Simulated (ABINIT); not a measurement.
## A GW run on GaP (F-43m) in ABINIT, with inputs changed

A base run on GaP (F-43m), then changed inputs.

Method: PBE and many-body steps on it, plane waves, in ABINIT 10.8.3.

**1. The structure**

The structure is cubic, space group F-43m (No. 216). The conventional cell has a = 5.450 Å, b = 5.450 Å, c = 5.450 Å, α = 90.00°, β = 90.00°, γ = 90.00°. Nearest to Ga lie 4 P at 2.36 Å. Nearest to P lie 4 Ga at 2.36 Å. Farther neighbours are not listed.

Coordinates:

```cif
data_structure
_symmetry_space_group_name_H-M 'F-43m'
_symmetry_Int_Tables_number 216
_cell_length_a 5.4505
_cell_length_b 5.4505
_cell_length_c 5.4505
_cell_angle_alpha 90.000
_cell_angle_beta 90.000
_cell_angle_gamma 90.000
_cell_volume 161.92
loop_
_atom_site_label
_atom_site_type_symbol
_atom_site_symmetry_multiplicity
_atom_site_Wyckoff_symbol
_atom_site_fract_x
_atom_site_fract_y
_atom_site_fract_z
_atom_site_occupancy
Ga1 Ga 4 a 0.00000 0.00000 0.00000 1
P1 P 4 d 0.25000 0.25000 0.75000 1
```

The cell and positions come from the Crystallography Open Database and are kept as given unless a step says otherwise.

**2. Screening, 4×4×4 mesh, 181 bands, screening to 228.6 eV**

This step: ABINIT 10.8.3; RPA screening on PBE, plane waves, norm-conserving pseudopotentials.

The RPA dielectric matrix is built and inverted for each q.

Contents of run.abi:

```
acell 3*1.0 Angstrom
rprim 
  0.000000000000 2.725250000000 2.725250000000
  2.725250000000 0.000000000000 2.725250000000
  2.725250000000 2.725250000000 0.000000000000
ntypat 2
znucl 31 15
natom 2
typat 1 2
xred 
  0.000000000000 0.000000000000 0.000000000000
  0.250000000000 0.250000000000 0.250000000000
pp_dirpath "pseudos"
pseudos "Ga.upf, P.upf"
ecut 45
ngkpt 4 4 4
nshiftk 1
shiftk 0 0 0
kptopt 1
chksymbreak 0
istwfk *1
occopt 1
irdwfk 1
optdriver 3
nband 181
ecuteps 8.4
inclvkb 2
awtr 1
symchi 1
indata_prefix "in"
outdata_prefix "out"
tmpdata_prefix "tmp"
```

Command:

```console
$ OMP_NUM_THREADS=1 mpirun -n 8 abinit run.abi > log
```

What it wrote:

```text
.Version 10.8.3 of ABINIT. v10.8.2 released Aug 2026.

 Symmetries : space group F-4 3 m (#216); Bravais cF (face-center cubic)
[... echo of the input left out ...]
== DATASET  1 ==================================================================
-   mpi_nproc: 8, omp_nthreads: 1 (-1 if OMP is not activated)

--- !DatasetInfo
iteration_state: {dtset: 1, }
dimensions: {natom: 2, nkpt: 8, mband: 181, nsppol: 1, nspinor: 1, nspden: 1, mpw: 3972, }
cutoff_energies: {ecut:  45.0, pawecutdg:  -1.0, }
electrons: {nelect:   2.60000000E+01, charge:   0.00000000E+00, occopt:   1.00000000E+00, tsmear:   1.00000000E-02, }

 SCREENING: Calculation of the susceptibility and dielectric matrices

 Based on a program developped by R.W. Godby, V. Olevano, G. Onida, and L. Reining.
 Incorporated in ABINIT by V. Olevano, G.-M. Rignanese, and M. Torrent.
.Using double precision arithmetic ; gwpc =  8

[... cell and pseudopotentials left out ...]
--------------------------------------------------------------------------------

 ==== K-mesh for the wavefunctions ====
 Number of points in the irreducible wedge :     8
[... list of points left out ...]
 Together with 24 symmetry operations and time-reversal symmetry
 yields    64 points in the full Brillouin Zone.

 ==== Q-mesh for the screening function ====
 Number of points in the irreducible wedge :     8
[... list of points left out ...]
 Together with 24 symmetry operations and time-reversal symmetry
 yields    64 points in the full Brillouin Zone.

 setmesh: FFT mesh size selected  =    32x   32x   32
          total number of points  =        32768

 vcoul_init : cutoff-mode = AUXILIARY_FUNCTION
 q-points for optical limit:   1
     1)      0.000010    0.000020    0.000030

- screening: taking advantage of time-reversal symmetry
- Maximum band index for partially occupied states nbvw = 13
- Remaining bands to be divided among processors   nbcw = 168
- Number of bands treated by each node ~21

 Number of electrons calculated from density =   26.0000; Expected =   26.0000
 average of density, n =  0.095176
 r_s =    1.3587
 omega_plasma =   29.7591 [eV]

 calculating chi0 at frequencies [eV] :
  1    0.000000E+00    0.000000E+00
  2    0.000000E+00    2.975908E+01

--------------------------------------------------------------------------------
  q-point number  1        q = ( 0.000000, 0.000000, 0.000000) [r.l.u.]
--------------------------------------------------------------------------------
[... chi0 elements left out ...]
 For q-point:  0.000010 0.000020 0.000030
  dielectric constant =  18.1511
  dielectric constant without local fields =  19.7228

  Average fulfillment of the sum rule on Im[epsilon] for q-point    1 :     57.65  [%]
[... wings left out ...]
  q-point number  2        q = ( 0.250000, 0.000000, 0.000000) [r.l.u.]
--------------------------------------------------------------------------------
[... chi0 elements left out ...]
  Average fulfillment of the sum rule on Im[epsilon] for q-point    2 :     64.02  [%]

 [... 6 further q-points ...]
```

The job ended after 41 s (8 MPI ranks of Arm Neoverse V2, shared host; peak memory 1.9 GiB).

Numbers from this step:

```yaml
eps_infinity_with_local_fields_on_this_mesh_along_the_program_s_q_direction: 18.15
the_same_without_local_fields: 19.72
plasma_frequency: 29.76 eV
plane_waves_in_the_screening_matrix: 331
```

Local fields lower ε∞ by 8 %. On a Γ-centred mesh this coarse the value itself is usually too large, while a short band sum pulls it down.

**3. Base**

The self-energy is evaluated for the states that the input lists, and the levels follow from it, in one-shot runs by the linearised quasiparticle equation.

This step: G0W0 on PBE, plane waves, norm-conserving pseudopotentials.

run.abi: that of step 2 with these lines changed.

```diff
@@ -23,8 +23,17 @@
 irdwfk 1
-optdriver 3
+optdriver 4
 nband 181
+gwcalctyp 0
+ecutsigx 45
+symsigma 1
+nkptgw 2
+kptgw 
+  0.0000000000 0.0000000000 0.0000000000
+  0.5000000000 0.5000000000 0.0000000000
+bdgw 
+  11 17
+  12 15
 ecuteps 8.4
-inclvkb 2
-awtr 1
-symchi 1
+irdscr 1
+ppmodel 1
 indata_prefix "in"
```

What it wrote:

```text
.Version 10.8.3 of ABINIT. v10.8.2 released Aug 2026.

 Symmetries : space group F-4 3 m (#216); Bravais cF (face-center cubic)
[... echo of the input left out ...]
== DATASET  1 ==================================================================
-   mpi_nproc: 8, omp_nthreads: 1 (-1 if OMP is not activated)

--- !DatasetInfo
iteration_state: {dtset: 1, }
dimensions: {natom: 2, nkpt: 8, mband: 181, nsppol: 1, nspinor: 1, nspden: 1, mpw: 3972, }
cutoff_energies: {ecut:  45.0, pawecutdg:  -1.0, }
electrons: {nelect:   2.60000000E+01, charge:   0.00000000E+00, occopt:   1.00000000E+00, tsmear:   1.00000000E-02, }

 SIGMA: Calculation of the GW corrections

 Based on a program developped by R.W. Godby, V. Olevano, G. Onida, and L. Reining.
 Incorporated in ABINIT by V. Olevano, G.-M. Rignanese, and M. Torrent.
.Using double precision arithmetic ; gwpc =  8

[... cell and pseudopotentials left out ...]
--------------------------------------------------------------------------------

 ==== K-mesh for the wavefunctions ====
 Number of points in the irreducible wedge :     8
[... list of points left out ...]
 Together with 24 symmetry operations and time-reversal symmetry
 yields    64 points in the full Brillouin Zone.

 ==== Q-mesh for screening function ====
 Number of points in the irreducible wedge :     8
[... list of points left out ...]
 Together with 24 symmetry operations and time-reversal symmetry
 yields    64 points in the full Brillouin Zone.

 vcoul_init : cutoff-mode = AUXILIARY_FUNCTION
 q-points for optical limit:   1
     1)      0.000010    0.000020    0.000030
 setmesh: FFT mesh size selected  =    45x   45x   45
          total number of points  =        91125

 Number of electrons calculated from density =   26.0000; Expected =   26.0000
 average of density, n =  0.095176
 r_s =    1.3587
 omega_plasma =   29.7591 [eV]

 === KS Band Gaps ===
  >>>> For spin  1
   Minimum direct gap =   1.8094 [eV], located at k-point      :   0.0000  0.0000  0.0000
   Fundamental gap    =   1.6525 [eV], Top of valence bands at :   0.0000  0.0000  0.0000
                                       Bottom of conduction at :   0.5000  0.5000  0.0000
 SIGMA fundamental parameters:
 PLASMON POLE MODEL  1
 number of plane-waves for SigmaX                 3839
 number of plane-waves for SigmaC and W            331
 number of plane-waves for wavefunctions          3839
 number of bands                                   181
 number of independent spin polarizations            1
 number of spinorial components                      1
 number of k-points in IBZ                           8
 number of q-points in IBZ                           8
 number of symmetry operations                      24
 number of k-points in BZ                           64
 number of q-points in BZ                           64
 number of frequencies for dSigma/dE                 9
 frequency step for dSigma/dE [eV]                0.25
 number of omega for Sigma on real axis              0
 max omega for Sigma on real axis  [eV]           0.00
 zcut for avoiding poles [eV]                     0.10

 EPSILON^-1 parameters (SCR file):
 dimension of the eps^-1 matrix on file            331
 dimension of the eps^-1 matrix used               331
 number of plane-waves for wavefunctions          3839
 number of bands                                   181
 number of q-points in IBZ                           8
 number of frequencies                               2
 number of real frequencies                          1
 number of imag frequencies                          1

 matrix elements of self-energy operator (all in [eV])

 Perturbative Calculation

--- !SelfEnergy_ee
iteration_state: {dtset: 1, }
kpoint     : [   0.000,    0.000,    0.000, ]
spin       : 1
KS_gap     :    1.809
QP_gap     :    2.651
Delta_QP_KS:    0.841
data: !SigmaeeData |
     Band     E0 <VxcDFT>   SigX SigC(E0)      Z dSigC/dE  Sig(E)    E-E0       E
       11   5.227 -13.290 -15.271   1.044   0.787  -0.270 -14.027  -0.737   4.490
       12   5.227 -13.290 -15.271   1.044   0.787  -0.270 -14.027  -0.737   4.490
       13   5.227 -13.290 -15.271   1.044   0.787  -0.270 -14.027  -0.737   4.490
       14   7.037 -12.704  -8.093  -4.480   0.794  -0.259 -12.600   0.104   7.141
       15   9.112 -11.361  -6.717  -4.478   0.789  -0.268 -11.230   0.131   9.243
       16   9.112 -11.361  -6.717  -4.478   0.789  -0.268 -11.230   0.131   9.243
       17   9.112 -11.361  -6.717  -4.478   0.789  -0.268 -11.230   0.131   9.243

--- !SelfEnergy_ee
iteration_state: {dtset: 1, }
kpoint     : [   0.500,    0.500,    0.000, ]
spin       : 1
KS_gap     :    4.338
QP_gap     :    5.051
Delta_QP_KS:    0.713
data: !SigmaeeData |
     Band     E0 <VxcDFT>   SigX SigC(E0)      Z dSigC/dE  Sig(E)    E-E0       E
       12   2.542 -11.795 -14.741   1.870   0.775  -0.291 -12.628  -0.834   1.709
       13   2.542 -11.795 -14.741   1.870   0.775  -0.291 -12.628  -0.834   1.709
       14   6.880  -9.776  -5.923  -4.002   0.810  -0.235  -9.897  -0.120   6.759
       15   7.048 -10.956  -6.909  -4.051   0.804  -0.243 -10.959  -0.003   7.044

== END DATASET(S) ==============================================================
================================================================================

 -outvars: echo values of variables after computation  --------
           etotal      0.0000000000E+00
            nband         181
             nkpt           8
          spgroup         216
 [... the other variables as echoed above ...]

 Calculation completed.
```

Run time: 14 s. Hardware: 8 MPI ranks; peak memory 1.9 GiB; 1.8 min of CPU time.

Numbers from this step:

```
G0W0 gap on the points computed              : 2.269 eV
starting gap on the mesh                     : 1.652 eV
k of the valence top                         : 0, 0, 0
k of the conduction bottom                   : 0.5, 0.5, 0
Z at the valence top                         : 0.787
Z at the conduction bottom                   : 0.81
least direct G0W0 gap on the computed points : 2.651 eV
```

The gap on the mesh goes from 1.65 eV to 2.27 eV, a correction of +0.62 eV.

**4. Coulomb singularity**

run.abi: that of step 3 with these lines changed.

```diff
@@ -38,2 +38,3 @@
 ppmodel 1
+gw_icutcoul 0
 indata_prefix "in"
```

What it wrote:

```text
.Version 10.8.3 of ABINIT. v10.8.2 released Aug 2026.

 Symmetries : space group F-4 3 m (#216); Bravais cF (face-center cubic)
[... echo of the input left out ...]
== DATASET  1 ==================================================================
-   mpi_nproc: 8, omp_nthreads: 1 (-1 if OMP is not activated)

--- !DatasetInfo
iteration_state: {dtset: 1, }
dimensions: {natom: 2, nkpt: 8, mband: 181, nsppol: 1, nspinor: 1, nspden: 1, mpw: 3972, }
cutoff_energies: {ecut:  45.0, pawecutdg:  -1.0, }
electrons: {nelect:   2.60000000E+01, charge:   0.00000000E+00, occopt:   1.00000000E+00, tsmear:   1.00000000E-02, }

 SIGMA: Calculation of the GW corrections

 Based on a program developped by R.W. Godby, V. Olevano, G. Onida, and L. Reining.
 Incorporated in ABINIT by V. Olevano, G.-M. Rignanese, and M. Torrent.
.Using double precision arithmetic ; gwpc =  8

[... cell and pseudopotentials left out ...]
--------------------------------------------------------------------------------

 ==== K-mesh for the wavefunctions ====
 Number of points in the irreducible wedge :     8
[... list of points left out ...]
 Together with 24 symmetry operations and time-reversal symmetry
 yields    64 points in the full Brillouin Zone.

 ==== Q-mesh for screening function ====
 Number of points in the irreducible wedge :     8
[... list of points left out ...]
 Together with 24 symmetry operations and time-reversal symmetry
 yields    64 points in the full Brillouin Zone.

 === Spherical cutoff ===

  Cutoff radius .........    16.1007 [Bohr]
  Volume of the sphere ..   17483.39 [Bohr^3]
 q-points for optical limit:   1
     1)      0.000010    0.000020    0.000030
 setmesh: FFT mesh size selected  =    45x   45x   45
          total number of points  =        91125

[...]
number of omega for Sigma on real axis              0
 max omega for Sigma on real axis  [eV]           0.00
 zcut for avoiding poles [eV]                     0.10

 EPSILON^-1 parameters (SCR file):
 dimension of the eps^-1 matrix on file            331
 dimension of the eps^-1 matrix used               331
 number of plane-waves for wavefunctions          3839
 number of bands                                   181
 number of q-points in IBZ                           8
 number of frequencies                               2
 number of real frequencies                          1
 number of imag frequencies                          1

 matrix elements of self-energy operator (all in [eV])

 Perturbative Calculation

--- !SelfEnergy_ee
iteration_state: {dtset: 1, }
kpoint     : [   0.000,    0.000,    0.000, ]
spin       : 1
KS_gap     :    1.809
QP_gap     :    2.647
Delta_QP_KS:    0.838
data: !SigmaeeData |
     Band     E0 <VxcDFT>   SigX SigC(E0)      Z dSigC/dE  Sig(E)    E-E0       E
       11   5.227 -13.290 -15.284   1.104   0.788  -0.268 -13.992  -0.702   4.526
       12   5.227 -13.290 -15.284   1.104   0.788  -0.268 -13.992  -0.702   4.526
       13   5.227 -13.290 -15.284   1.104   0.788  -0.268 -13.992  -0.702   4.526
[...]
--- !SelfEnergy_ee
iteration_state: {dtset: 1, }
kpoint     : [   0.500,    0.500,    0.000, ]
spin       : 1
KS_gap     :    4.338
QP_gap     :    4.974
Delta_QP_KS:    0.637
data: !SigmaeeData |
     Band     E0 <VxcDFT>   SigX SigC(E0)      Z dSigC/dE  Sig(E)    E-E0       E
[...]
14   6.880  -9.776  -5.961  -4.086   0.809  -0.237  -9.995  -0.219   6.661
       15   7.048 -10.956  -6.948  -4.081   0.803  -0.245 -11.014  -0.059   6.989

== END DATASET(S) ==============================================================
================================================================================

 -outvars: echo values of variables after computation  --------
           etotal      0.0000000000E+00
            nband         181
             nkpt           8
          spgroup         216
 [... the other variables as echoed above ...]

 Calculation completed.
```

The job ended after 14 s (8 MPI ranks; peak memory 1.9 GiB; 1.8 min of CPU time).

This step gave:

| Property | Result |
| --- | --- |
| G0W0 gap on the points computed | 2.135 eV |
| starting gap on the mesh | 1.652 eV |
| k of the valence top | 0, 0, 0 |
| k of the conduction bottom | 0.5, 0.5, 0 |
| Z at the valence top | 0.788 |
| Z at the conduction bottom | 0.809 |
| least direct G0W0 gap on the computed points | 2.647 eV |

Against G0W0 in ABINIT (4×4×4 mesh, 181 bands, screening to 228.6 eV, Godby-Needs plasmon pole), the gap moves by −0.134 eV.

**5. Side by side**

Times are wall times on 8 MPI ranks of Arm Neoverse V2, shared host, good to a factor of about two. A run's time includes the screening step that it read.

| run | mesh | bands | screening cutoff (eV) | DFT gap (eV) | gap on the mesh (eV) | direct (eV) | ε∞ used | time |
| --- | --- | --- | --- | --- | --- | --- | --- | --- |
| base | 4×4×4 | 181 | 228.6 | 1.652 | 2.269 | 2.651 | 18.15 | 54 s |
| Coulomb singularity | 4×4×4 | 181 | 228.6 | 1.652 | 2.135 | 2.647 | 18.15 | 55 s |

**6. Outcome**

```yaml
base: 2.269 eV
coulomb_singularity: 2.135 eV
known_limits: not at the basis limit; no spin-orbit coupling; coarse k mesh
```

What this shows: Coulomb singularity: −0.134 eV against base (keys changed: gw_icutcoul). Bands and cutoff are finite, so the gap is not at the basis limit. The miss can reach some tenths of an eV and take either sign; the mesh is an error of its own. In the G0W0 runs levels were corrected at 2 k points alone, so a gap called «on the mesh» is the least over those, and an edge elsewhere would be missed. The 4×4×4 mesh is coarse for this cell, which bears on the long-range parts of exchange and screening. The many-body steps are scalar-relativistic: spin-orbit coupling is not in them.

[Paths, hosts, dates, memory and timing lines, banners, echoed tables and standing remarks are left out of the program output.]

[Logs are printed without paths, hosts, clocks, repeated set-up lines and the standing remarks that a program may print on its own settings, such as how far it seeks lower states.]

[Runs of the session that timed out or met a known fault of the program may be left out.]

[Hosts, paths, dates, database ids (printed as entryN), source tags and the programs' standing remarks are cut or masked in the printed files.]

[G0W0 gaps are taken among the corrected bands and points alone; a level outside them can change the order at an edge.]

[Where the unnamed code stands beside ABINIT at settings called matched, ABINIT's density can come from a denser mesh and the files from another edition; pairs whose starting gaps differed by over 0.03 eV were left out, so agreement reads better than it is.]
